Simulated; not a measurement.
System: FeO, space group P1.

Symmetry: P1, No. 1, triclinic system. The conventional cell has a = 3.155 Å, b = 5.350 Å, c = 5.353 Å, α = 100.13°, β = 106.31°, γ = 90.55°. Nearest to Fe lie 6 O at 2.09 to 2.27 Å. Nearest to Fe lie 6 O at 2.12 to 2.26 Å. Fe has 6 O at 2.09 to 2.28 Å nearest. Nearest to Fe lie 6 O at 2.15 to 2.26 Å. Nearest to O lie 6 Fe at 2.10 to 2.27 Å. Farther neighbours and most contacts between anions are not listed.

```
Fe O
1.0
     3.15463    0.00000    0.00000
    -0.05170    5.34940    0.00000
    -1.50344   -0.95623    5.04773
Fe O
4 4
Cartesian
  0.0362 1.7228 5.0427
  1.6057 0.8636 2.5220
  -0.0452 5.3473 0.0066
  -0.0028 3.5389 2.5227
  1.5937 2.7276 3.7761
  0.0963 0.0488 3.7828
  -0.0429 1.6644 1.2645
  1.5537 4.3339 1.2736
```

Level of theory: LDA with U = 4.5 eV on Fe d; plane-wave spin-polarised DFT, collinear, default PAW files, self-consistent single point. Run with cutoff 420 eV, 10×6×6 k-mesh, Fermi-Dirac occupations, smearing width 0.05 eV, initial order ferro ++++, supercell matrix ([1, 0, 0], [0, 1, 0], [0, 0, 1]), start orbitals atoms, PAW set soft 2, starting moments 4 4 4 4 0 0 0 0 μB. The run is spin-polarised. Functional: LDA with U = 4.5 eV on Fe d. The cell is a computed entry of a database, at its computed volume; whether it is the phase that this substance takes at low temperature was not checked, so the results belong to this structure alone.

In doubt: warnings of the run leave room for a lower electronic state, so energies may not be the lowest and differences between runs may mislead.

Q: Give the site moment at this level of theory.

The site moments add up to 14.55 μB, near the cell's 16.00 μB; the rest lies between the atoms. Of the site moment by atom, the largest in size is 3.47 μB, on Fe4.

Site moment by atom:

```
atom  site moment (μB)
 Fe1              3.42
 Fe2              3.45
 Fe3              3.42
 Fe4              3.47
  O5              0.20
  O6              0.20
  O7              0.20
  O8              0.20
```

Cost of the run (SCF, LDA+U, spin-polarised, FeO, 8 atoms, k-mesh 10×6×6, cutoff 420 eV): 2.3 min of wall time on 8 threads of Intel Xeon Platinum 8223CL at 3.00GHz (Skylake/Cascade Lake), shared host.

[Logs and program files are shortened in this print: banners, set-up blocks, solver, clock and traceback lines can be left out without a mark of their own.]

[Logs are printed without paths, hosts, clocks, repeated set-up lines and the standing remarks that a program may print on its own settings, such as how far it seeks lower states.]

[Hosts, paths, dates, database ids (printed as entryN), source tags and the programs' standing remarks are cut or masked in the printed files.]

[Where a cell is said to come from a database of computed structures, the database is the Materials Project.]
